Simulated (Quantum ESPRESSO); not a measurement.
# AlAs (F-43m): phonons against volume, part 3 of 9

Aim: how the vibrations of AlAs shift with volume, and the expansion that follows.

What experiment has found for this phase:
- heat capacity C_P per formula unit 45.8 J/mol/K and bulk modulus 77 GPa near room temperature (given in “High-Throughput Prediction of Finite-Temperature Properties using the Quasi-Harmonic Approximation”, 2016, arXiv:1603.06924)

Quantum ESPRESSO 7.5; DFT LDA, scalar-relativistic, plane waves, GBRV ultrasoft pseudopotentials.

So far. Step 2 (A first coarse run): The start is under -0.93 GPa at this level and looks like an insulator or semiconductor on this mesh. Step 3 (Finding the static equilibrium): After the last step pw.x solved the final cell once more on a basis chosen for it, which moves the energy without moving the atoms.

**4. Self-consistent run**

A tight ground state at this cell gives the energy of this member; its pressure is the stress at this cutoff, which can carry an offset from the finite basis.

The input, scf.in:

```
&control
   calculation = 'scf'
   prefix = 'x'
   outdir = './tmp'
   pseudo_dir = './pseudo'
   tprnfor = .true.
   tstress = .true.
/
&system
   ibrav = 0
   nat = 2
   ntyp = 2
   ecutwfc = 30.0
   ecutrho = 180.0
   occupations = 'fixed'
   nbnd = 6
/
&electrons
   conv_thr = 1.0d-12
   mixing_beta = 0.7
   electron_maxstep = 100
/
ATOMIC_SPECIES
 Al     26.9815  Al.upf
 As     74.9216  As.upf
CELL_PARAMETERS angstrom
     0.000000000    2.818285123    2.818285123
     2.818285123    0.000000000    2.818285123
     2.818285123    2.818285123    0.000000000
ATOMIC_POSITIONS crystal
 Al     0.000000000   0.000000000   0.000000000
 As     0.250000000   0.250000000   0.250000000
K_POINTS automatic
 8 8 8 0 0 0
```

The run is started by

```console
$ OMP_NUM_THREADS=1 mpirun -n 8 pw.x -nk 8 -in scf.in > scf.out
```

The log of the run:

```text
[banner, memory and clock lines left out]
Program PWSCF v.7.5

     Message from routine setup:
     using ibrav=0 with symmetry is DISCOURAGED, use correct ibrav instead

     G-vector sticks info

     bravais-lattice index     =            0
     lattice parameter (alat)  =       7.5318  a.u.
     unit-cell volume          =     302.1213 (a.u.)^3
     number of atoms/cell      =            2
     number of atomic types    =            2
     number of electrons       =         8.00
     number of Kohn-Sham states=            6
     kinetic-energy cutoff     =      30.0000  Ry
     charge density cutoff     =     180.0000  Ry
     scf convergence threshold =      1.0E-12
     mixing beta               =       0.7000
     number of iterations used =            8  plain     mixing
     Exchange-correlation= SLA  PZ   NOGX NOGC
                           (   1   1   0   0   0   0   0)

     celldm(1)=   7.531800  celldm(2)=   0.000000  celldm(3)=   0.000000
     celldm(4)=   0.000000  celldm(5)=   0.000000  celldm(6)=   0.000000

     crystal axes: (cart. coord. in units of alat)
               a(1) = (   0.000000   0.707107   0.707107 )
               a(2) = (   0.707107   0.000000   0.707107 )
               a(3) = (   0.707107   0.707107   0.000000 )

     reciprocal axes: (cart. coord. in units 2 pi/alat)
               b(1) = ( -0.707107  0.707107  0.707107 )
               b(2) = (  0.707107 -0.707107  0.707107 )
               b(3) = (  0.707107  0.707107 -0.707107 )

     PseudoPot. # 1 for Al read from file:
     ./pseudo/Al.upf
     Pseudo is Ultrasoft + core correction, Zval =  3.0
     Using radial grid of  893 points,  3 beta functions with:
                l(1) =   0
                l(2) =   1
                l(3) =   2
     Q(r) pseudized with  8 coefficients,  rinner =    0.900   0.900   0.900
                                                       0.900   0.900

     PseudoPot. # 2 for As read from file:
     ./pseudo/As.upf
     Pseudo is Ultrasoft + core correction, Zval =  5.0
     Using radial grid of  875 points,  6 beta functions with:
                l(1) =   0
                l(2) =   0
                l(3) =   1
                l(4) =   1
                l(5) =   2
                l(6) =   2
     Q(r) pseudized with  8 coefficients,  rinner =    1.300   1.300   1.300
                                                       1.300   1.300

     atomic species   valence    mass     pseudopotential
     Al                3.00    26.98150     Al( 1.00)
     As                5.00    74.92160     As( 1.00)

     24 Sym. Ops. (no inversion) found

   Cartesian axes

     site n.     atom                  positions (alat units)
         1        Al     tau(   1) = (   0.0000000   0.0000000   0.0000000  )
         2        As     tau(   2) = (   0.3535534   0.3535534   0.3535534  )

     number of k points=    29
                       cart. coord. in units 2pi/alat
        k(    1) = (   0.0000000   0.0000000   0.0000000), wk =   0.0039062
        k(    2) = (   0.0883883   0.0883883  -0.0883883), wk =   0.0312500
        k(    3) = (   0.1767767   0.1767767  -0.1767767), wk =   0.0312500
        k(    4) = (   0.2651650   0.2651650  -0.2651650), wk =   0.0312500
        k(    5) = (  -0.3535534  -0.3535534   0.3535534), wk =   0.0156250
        k(    6) = (   0.1767767   0.0000000   0.0000000), wk =   0.0234375
        k(    7) = (   0.2651650   0.0883883  -0.0883883), wk =   0.0937500
        k(    8) = (   0.3535534   0.1767767  -0.1767767), wk =   0.0937500
        k(    9) = (  -0.2651650  -0.4419417   0.4419417), wk =   0.0937500
        k(   10) = (  -0.1767767  -0.3535534   0.3535534), wk =   0.0937500
        k(   11) = (  -0.0883883  -0.2651650   0.2651650), wk =   0.0937500
        k(   12) = (   0.0000000  -0.1767767   0.1767767), wk =   0.0468750
        k(   13) = (   0.3535534   0.0000000   0.0000000), wk =   0.0234375
        k(   14) = (   0.4419417   0.0883883  -0.0883883), wk =   0.0937500
        k(   15) = (  -0.1767767  -0.5303301   0.5303301), wk =   0.0937500
        k(   16) = (  -0.0883883  -0.4419417   0.4419417), wk =   0.0937500
[...]
k(   22) = (   0.3535534   0.1767767   0.0000000), wk =   0.0937500
        k(   23) = (  -0.2651650  -0.4419417   0.6187184), wk =   0.1875000
        k(   24) = (  -0.1767767  -0.3535534   0.5303301), wk =   0.0937500
        k(   25) = (  -0.1767767  -0.5303301   0.7071068), wk =   0.0937500
        k(   26) = (  -0.0883883  -0.4419417   0.6187184), wk =   0.1875000
        k(   27) = (   0.0000000  -0.3535534   0.5303301), wk =   0.0937500
        k(   28) = (  -0.7071068   0.1767767  -0.0000000), wk =   0.0468750
        k(   29) = (  -0.7071068   0.3535534   0.0000000), wk =   0.0234375

     Dense  grid:    12339 G-vectors     FFT dimensions: (  36,  36,  36)

     Smooth grid:     6735 G-vectors     FFT dimensions: (  27,  27,  27)

     Initial potential from superposition of free atoms

     starting charge       7.9976, renormalised to       8.0000
     Starting wfcs are    8 randomized atomic wfcs

     per-process dynamical memory:    15.1 Mb

     Self-consistent Calculation

     iteration #  1     ecut=    30.00 Ry     beta= 0.70
     Davidson diagonalization with overlap
     ethr =  1.00E-02,  avg # of iterations =  2.8

     Threshold (ethr) on eigenvalues was too large:
     Diagonalizing with lowered threshold

     Davidson diagonalization with overlap
     ethr =  8.40E-04,  avg # of iterations =  1.0

     total energy              =     -46.50439027 Ry
     estimated scf accuracy    <       0.06828919 Ry

     iteration #  2     ecut=    30.00 Ry     beta= 0.70
     Davidson diagonalization with overlap
     ethr =  8.54E-04,  avg # of iterations =  2.0

     total energy              =     -46.51641587 Ry
     estimated scf accuracy    <       0.00846638 Ry

     iteration #  3     ecut=    30.00 Ry     beta= 0.70
     Davidson diagonalization with overlap
     ethr =  1.06E-04,  avg # of iterations =  2.5

     total energy              =     -46.51801134 Ry
     estimated scf accuracy    <       0.00028985 Ry

     iteration #  4     ecut=    30.00 Ry     beta= 0.70
     Davidson diagonalization with overlap
     ethr =  3.62E-06,  avg # of iterations =  4.3

     total energy              =     -46.51802479 Ry
     estimated scf accuracy    <       0.00001454 Ry

     iteration #  5     ecut=    30.00 Ry     beta= 0.70
     Davidson diagonalization with overlap
     ethr =  1.82E-07,  avg # of iterations =  4.2

     total energy              =     -46.51803314 Ry
     estimated scf accuracy    <       0.00000070 Ry

     iteration #  6     ecut=    30.00 Ry     beta= 0.70
     Davidson diagonalization with overlap
     ethr =  8.75E-09,  avg # of iterations =  3.6

     total energy              =     -46.51803368 Ry
     estimated scf accuracy    <       0.00000001 Ry

     iteration #  7     ecut=    30.00 Ry     beta= 0.70
     Davidson diagonalization with overlap
     ethr =  1.60E-10,  avg # of iterations =  4.4

     total energy              =     -46.51803370 Ry
     estimated scf accuracy    <          1.3E-10 Ry

     iteration #  8     ecut=    30.00 Ry     beta= 0.70
     Davidson diagonalization with overlap
     ethr =  1.65E-12,  avg # of iterations =  5.3

     total energy              =     -46.51803370 Ry
     estimated scf accuracy    <          6.3E-11 Ry

     iteration #  9     ecut=    30.00 Ry     beta= 0.70
     Davidson diagonalization with overlap
     ethr =  7.88E-13,  avg # of iterations =  3.1

     End of self-consistent calculation

          k = 0.0000 0.0000 0.0000 (   869 PWs)   bands (ev):

    -7.2595   4.7520   4.7520   4.7520   6.6794   9.0043

          k = 0.0884 0.0884-0.0884 (   857 PWs)   bands (ev):

    -7.1044   3.2810   4.5862   4.5862   7.4512   9.2915

          k = 0.1768 0.1768-0.1768 (   851 PWs)   bands (ev):

    -6.6734   1.2918   4.2610   4.2610   7.2681   9.6351

          k = 0.2652 0.2652-0.2652 (   844 PWs)   bands (ev):

    -6.1144  -0.2808   4.0027   4.0027   6.9180   9.5136

          k =-0.3536-0.3536 0.3536 (   832 PWs)   bands (ev):

    -5.8144  -0.9280   3.9091   3.9091   6.7866   9.3935

          k = 0.1768 0.0000 0.0000 (   861 PWs)   bands (ev):

    -7.0523   3.3289   4.2381   4.2381   8.1378   8.3309

          k = 0.2652 0.0884-0.0884 (   850 PWs)   bands (ev):

    -6.7110   1.8091   3.8440   3.8787   8.0234   8.8319

          k = 0.3536 0.1768-0.1768 (   833 PWs)   bands (ev):

    -6.1803   0.2126   3.3916   3.6183   7.7309   9.2493

          k =-0.2652-0.4419 0.4419 (   834 PWs)   bands (ev):

    -5.7531  -0.7377   3.0047   3.6310   7.5911   9.1610

          k =-0.1768-0.3536 0.3536 (   837 PWs)   bands (ev):

    -5.8574  -0.5219   2.8609   3.8695   7.6977   9.3066

          k =-0.0884-0.2652 0.2652 (   840 PWs)   bands (ev):

    -6.3698   0.7040   3.0372   4.2510   8.0023   9.6327

          k = 0.0000-0.1768 0.1768 (   847 PWs)   bands (ev):

    -6.8559   2.2456   3.6618   4.5842   8.1214   9.1460

          k = 0.3536 0.0000 0.0000 (   833 PWs)   bands (ev):

    -6.4714   1.4771   3.3752   3.3752   7.2387   8.4424

          k = 0.4419 0.0884-0.0884 (   837 PWs)   bands (ev):

    -6.0238   0.4463   2.7366   3.0991   7.1706   8.4382

          k =-0.1768-0.5303 0.5303 (   842 PWs)   bands (ev):

    -5.5813  -0.3830   1.9483   3.0985   7.2119   9.8636

          k =-0.0884-0.4419 0.4419 (   841 PWs)   bands (ev):

    -5.5170  -0.4629   1.5222   3.3706   7.5106  10.5796

          k = 0.0000-0.3536 0.3536 (   837 PWs)   bands (ev):

[...]
k = 0.5303-0.0000 0.0000 (   838 PWs)   bands (ev):

[...]
k =-0.0884-0.6187 0.6187 (   831 PWs)   bands (ev):

[...]
k = 0.0000-0.5303 0.5303 (   834 PWs)   bands (ev):

[...]
k =-0.7071 0.0000 0.0000 (   846 PWs)   bands (ev):

[...]
k = 0.3536 0.1768 0.0000 (   840 PWs)   bands (ev):

[...]
k =-0.2652-0.4419 0.6187 (   837 PWs)   bands (ev):

[...]
k =-0.1768-0.3536 0.5303 (   838 PWs)   bands (ev):

[...]
k =-0.1768-0.5303 0.7071 (   836 PWs)   bands (ev):

    -5.6135  -0.1433   2.1281   2.6573   7.4690   8.3835

          k =-0.0884-0.4419 0.6187 (   838 PWs)   bands (ev):

    -5.3329  -0.4372   1.4593   2.4880   7.8825   9.8057

          k = 0.0000-0.3536 0.5303 (   832 PWs)   bands (ev):

    -5.4325  -0.3164   1.3105   2.8129   8.3480   9.9728

          k =-0.7071 0.1768-0.0000 (   834 PWs)   bands (ev):

    -5.2400  -0.6136   1.9880   2.1414   7.1533   8.0648

          k =-0.7071 0.3536 0.0000 (   848 PWs)   bands (ev):

    -5.2229  -0.4132   1.4875   1.8438   9.0163  10.4030

     highest occupied, lowest unoccupied level (ev):     4.7520    6.0616

!    total energy              =     -46.51803370 Ry
     estimated scf accuracy    <          5.3E-13 Ry

     The total energy is the sum of the following terms:
     one-electron contribution =       4.14314913 Ry
     hartree contribution      =       1.62415113 Ry
     xc contribution           =     -35.39173785 Ry
     ewald contribution        =     -16.89359611 Ry

     convergence has been achieved in   9 iterations

     Forces acting on atoms (cartesian axes, Ry/au):

     atom    1 type  1   force =     0.00000000   -0.00000000    0.00000000
     atom    2 type  2   force =    -0.00000000    0.00000000   -0.00000000

     Total force =     0.000000     Total SCF correction =     0.000000

     Computing stress (Cartesian axis) and pressure

          total   stress  (Ry/bohr**3)                   (kbar)     P=        0.03
   0.00000018   0.00000000   0.00000000            0.03        0.00        0.00
   0.00000000   0.00000018   0.00000000            0.00        0.03        0.00
   0.00000000   0.00000000   0.00000018            0.00        0.00        0.03

     XML data file, charge density, pseudopotentials, collected wavefunctions
```

Elapsed: 1.7 s, on 8 MPI ranks of Arm Neoverse V1, shared host.

On a basis chosen for the relaxed cell the pressure is 0.0030 GPa, small enough for phonons.

[end of part 3 of 9]

[Logs are printed without paths, hosts, clocks, repeated set-up lines and the standing remarks that a program may print on its own settings, such as how far it seeks lower states.]

[Hosts, paths, dates, database ids (printed as entryN), source tags and the programs' standing remarks are cut or masked in the printed files.]

[A step with changed settings may run another functional than the one named; its input shows which.]

[Of the runs on displaced cells, only some may be shown.]
